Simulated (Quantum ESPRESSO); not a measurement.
## Fe3Ge: two couplings from three orders, and a test

Aim: get Heisenberg couplings of Fe3Ge from the energies of collinear orders, with pencil and paper, and test them on an order left out of the fit.

Method: PBE; plane waves with GBRV 1.5 PBE potentials, no spin-orbit coupling, in Quantum ESPRESSO 7.5.

## (1) The starting structure

It takes space group Pm-3m (No. 221, cubic). The conventional cell has a = 3.661 Å, b = 3.661 Å, c = 3.661 Å, α = 90.00°, β = 90.00°, γ = 90.00°. Nearest to Fe lie 4 Ge at 2.59 Å and 8 Fe at 2.59 Å. Ge has 12 Fe at 2.59 Å nearest. Farther neighbours are not listed.

The cell comes from Materials Project 2023-11-01, a database of computed structures, and need not be the stable phase.

## (2) The parallel order

All energies count from this run.

File pw.in:

```
&CONTROL
  calculation = 'scf'
  prefix = 'pwscf'
  outdir = './tmp'
  pseudo_dir = './pseudo'
  disk_io = 'nowf'
/
&SYSTEM
  ibrav = 0
  celldm(1) = 8
  nat = 4
  ntyp = 2
  ecutwfc = 40
  ecutrho = 280
  nbnd = 45
  occupations = 'smearing'
  smearing = 'fd'
  degauss = 0.00367493
  nspin = 2
  starting_magnetization(1) = 0.175
  starting_magnetization(2) = 0
/
&ELECTRONS
  conv_thr = 8d-09
  electron_maxstep = 150
  mixing_beta = 0.3
/
ATOMIC_SPECIES
Fe     55.8450 fe_pbe_v1.5.uspp.F.UPF
Ge     72.6300 ge_pbe_v1.4.uspp.F.UPF
CELL_PARAMETERS alat
   0.8646679327313    0.0000000000000    0.0000000000000
   0.0000000000000    0.8646679327313    0.0000000000000
   0.0000000000000    0.0000000000000    0.8646679327313
ATOMIC_POSITIONS crystal
Fe      0.0000000000    0.5000000000    0.5000000000
Fe      0.5000000000    0.5000000000    0.0000000000
Fe      0.5000000000    0.0000000000    0.5000000000
Ge      0.0000000000    0.0000000000    0.0000000000
K_POINTS automatic
8 8 8 0 0 0
```

On the command line:

```sh
OMP_NUM_THREADS=1 mpirun -n 4 pw.x -nk 4 -in pw.in > pw.out
```

What it wrote:

```text
Program PWSCF v.7.5 starts
     [... lines left out ...]
     number of atoms/cell      =            4
     [... lines left out ...]
     number of electrons       =        62.00
     number of Kohn-Sham states=           45
     kinetic-energy cutoff     =      40.0000  Ry
     charge density cutoff     =     280.0000  Ry
     scf convergence threshold =      8.0E-09
     [... lines left out ...]
     48 Sym. Ops., with inversion, found
     [... lines left out ...]
     number of k points=    35  Fermi-Dirac smearing, width (Ry)=  0.0037
     [... lines left out ...]
     iteration # 12     ecut=    40.00 Ry     beta= 0.30
     [... lines left out ...]
     Magnetic moment per site  (integrated on atomic sphere of radius R)
     atom   1 (R=0.252)  charge= 14.6760  magn=  2.2876
     atom   2 (R=0.252)  charge= 14.6760  magn=  2.2876
     atom   3 (R=0.252)  charge= 14.6760  magn=  2.2876
     atom   4 (R=0.252)  charge= 12.2100  magn= -0.1234
     [... lines left out ...]
     the Fermi energy is    17.6035 ev
!    total energy              =    -964.71714369 Ry
     estimated scf accuracy    <          2.9E-10 Ry
     smearing contrib. (-TS)   =      -0.00177307 Ry
     [... lines left out ...]
     total magnetization       =     6.63 Bohr mag/cell
     absolute magnetization    =     7.19 Bohr mag/cell
     convergence has been achieved in  12 iterations
   JOB DONE.
```

Run time: 23 s. Hardware: 4 MPI ranks of Intel Xeon Platinum 8488C (Sapphire Rapids), shared host; peak memory 0.43 GiB; 89 s of CPU time.

Spin moment in the atom's sphere by atom:

```
atom  spin moment in the atom's sphere (μB)
 Fe1                                   2.29
 Fe2                                   2.29
 Fe3                                   2.29
 Ge4                                  -0.12
```

This step gave:

- smearing term TS: 0.02412 eV
- magnetization: 6.632 μB
- absolute magnetization: 7.192 μB
- final state: ferromagnetic

## (3) The orders used for the fit

The other orders were run with the same settings, on meshes that hold the same points. Free energies are divided by the number of Fe atoms; q is in fractions of the reciprocal vectors of the first run's cell.

```
                  order  atoms   mesh  free energy (eV)   eV per Fe  largest moment (μB)
                  F +++      4  8×8×8       -13125.6454  -4375.2151                 2.29
AF q=(0,1/2,1/2) +-+-+-      8  8×4×8       -26250.4078  -4375.0680                 2.22
  AF q=(0,0,1/2) +-+--+      8  8×8×4       -26250.0857  -4375.0143                 2.16
```

## (4) Counting neighbours

With E = −Σ J e_i·e_j over ordered pairs of unit vectors, turning a neighbour from parallel to opposed costs 2J a Fe atom. So an order lies 2 Σ n J over the parallel one, n being the opposed neighbours in each shell.

```
shell  distance (Å)  neighbours  opposed in AF q=(0,1/2,1/2) +-+-+-  opposed in AF q=(0,0,1/2) +-+--+  opposed in AF q=(1/2,1/2,1/2) +-+-+-  opposed in ferri ++-  opposed in AF q=(0,0,1/2) +-+-+-
   J1          2.59           8                                   4                           5.33333                                     4               5.33333                           2.66667
   J2          3.66           6                                   4                                 2                                     6                     0                                 2
   J3          4.48          16                                   8                           5.33333                                     8               10.6667                           10.6667
```

Only J1 and J2 are kept.

## (5) Solving

```
2 × 4 × J1 + 2 × 4 × J2 = +147.2 meV    (AF q=(0,1/2,1/2) +-+-+-)
2 × 5.33333 × J1 + 2 × 2 × J2 = +200.9 meV    (AF q=(0,0,1/2) +-+--+)
J1 = +19.10 meV
J2 = -0.70 meV
```

## (6) The test

The couplings now give the orders that were left out:

```
2 × 4 × (+19.10) + 2 × 6 × (-0.70) = +144.4 meV    (AF q=(1/2,1/2,1/2) +-+-+-)
2 × 5.33333 × (+19.10) = +203.7 meV    (ferri ++-)
2 × 2.66667 × (+19.10) + 2 × 2 × (-0.70) = +99.1 meV    (AF q=(0,0,1/2) +-+-+-)
```

The runs themselves:

```
                    order  atoms   mesh  free energy (eV)   eV per Fe  largest moment (μB)  over the parallel order (meV)  foretold (meV)
AF q=(1/2,1/2,1/2) +-+-+-      8  4×8×8       -26250.3737  -4375.0623                 2.15                         +152.9          +144.4
                ferri ++-      4  8×8×8       -13125.0150  -4375.0050                 2.30                         +210.1          +203.7
    AF q=(0,0,1/2) +-+-+-      8  8×8×4       -26250.6387  -4375.1064                 2.33                         +108.7           +99.1
```

## (7) Mean-field temperature

```
gain of F +++ over disorder = (8 − 2 × 0) × (+19.10) + (6 − 2 × 0) × (-0.70) = 148.6 meV
T = 2 × 148.6 / (3 × 0.08617) = 1150 K
```

## (8) Results

```yaml
j1_fe_fe_at_2p59_a: 19.1 meV
j2_fe_fe_at_3p66_a: -0.7 meV
largest_miss_on_the_orders_left_out: 9.6 meV
mean_field_ordering_temperature: 1150 K
```

**Reading.** The model misses the 3 orders left out by 9.6 meV at most, 4.6 % of the largest energy difference, so it holds on this test. The largest moment changes by 7.9 % between the orders. Shells that were dropped are folded into the couplings or show in the miss. Mean field overstates the temperature of the model, and classical spins understate it for small quantum spins, by up to the factor (S+1)/S.

[Logs and program files are shortened in this print: banners, set-up blocks, solver, clock and traceback lines can be left out without a mark of their own.]

[Logs are printed without paths, hosts, clocks, repeated set-up lines and the standing remarks that a program may print on its own settings, such as how far it seeks lower states.]

[Hosts, paths, dates, database ids (printed as entryN), source tags and the programs' standing remarks are cut or masked in the printed files.]

[Where a cell is said to come from a database of computed structures, the database is the Materials Project.]
